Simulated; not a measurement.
# Calculated records

```cif
data_tan
_symmetry_space_group_name_H-M 'P 1'
_symmetry_Int_Tables_number 1
_cell_length_a 3.0816
_cell_length_b 4.3580
_cell_length_c 23.8950
_cell_angle_alpha 90.000
_cell_angle_beta 90.000
_cell_angle_gamma 135.000
_cell_volume 226.91
loop_
_atom_site_label
_atom_site_type_symbol
_atom_site_fract_x
_atom_site_fract_y
_atom_site_fract_z
_atom_site_occupancy
N1 N 0.00000 0.00000 0.73844 1
Ta2 Ta 0.00000 0.50000 0.72349 1
N3 N 0.00000 0.50000 0.63664 1
Ta4 Ta 0.00000 0.00000 0.64057 1
N5 N 0.00000 0.00000 0.54560 1
Ta6 Ta 0.00000 0.50000 0.54560 1
N7 N 0.00000 0.50000 0.45440 1
Ta8 Ta 0.00000 0.00000 0.45440 1
N9 N 0.00000 0.00000 0.36336 1
Ta10 Ta 0.00000 0.50000 0.35943 1
Ta11 Ta 0.00000 0.00000 0.27651 1
N12 N 0.00000 0.50000 0.26156 1
_calc_subject 'The (100) face of rock-salt TaN (12-atom slab): surface electronic structure'
_calc_method 'DFT, PBEsol, plane-wave PAW, scalar-relativistic; PAW set soft_1'
_calc_program 'unnamed code'
_calc_settings_of_one_run 'cutoff 420 eV, 12×12×1 k-mesh, Fermi-Dirac occupations, smearing width 0.02 eV, collinear spin, photon energies (21.2, 150, 1486.7, 5414.7, 5950) eV, gaussian fwhm 0.35 eV, lorentzian fwhm at zero 0.1 eV, lorentzian slope 0.08 eV per eV, sample temperature 300 K, light unpolarised, analyser angle 54.7 deg from the beam (unpolarised) or the polarisation (linear), emission gaussian fwhm 0.3 eV, DOS method Gaussian, spectral half width 0.05 eV, supercell matrix ([1, 0, 0], [0, 1, 0], [0, 0, 1]), primitive lattice ([3.081571, 0.0, 0.0], [-3.081571, 3.081571, 0.0], [0.0, 0.0, 23.895]) Å, paw, PAW set soft 1, starting moments 0 -0.6 0 -0.6 0 -0.6 0 -0.6 0 -0.6 0.6 0 μB'
_calc_cost '2 runs, 82 s in all on 4 threads of AMD EPYC 9B45 (Zen 5), shared host (the runs of this entry)'
_calc_notes 'The program’s warnings: moment headroom below auto, seeded moment not kept and xc potential rough in thin density. Spin–orbit coupling is left out, which matters for the heavy atoms here.'
_calc_work_function '3.17 eV'
_calc_ta_5d_centre_of_the_filled_part_above_minus_10_ev_from_the_plotted_curve_middle '-4.76 eV'
_calc_ta_5d_centre_of_the_filled_part_above_minus_10_ev_from_the_plotted_curve_layer_3 '-4.76 eV'
_calc_ta_5d_centre_of_the_filled_part_above_minus_10_ev_from_the_plotted_curve_layer_1 '-4.28 eV'
```

[Logs are printed without paths, hosts, clocks, repeated set-up lines and the standing remarks that a program may print on its own settings, such as how far it seeks lower states.]

[Hosts, paths, dates, database ids (printed as entryN), source tags and the programs' standing remarks are cut or masked in the printed files.]

[Maps of the electrostatic potential energy from the program leave out the sawtooth potential of an applied field or a dipole correction, so their vacuum need not be flat; work functions include it.]
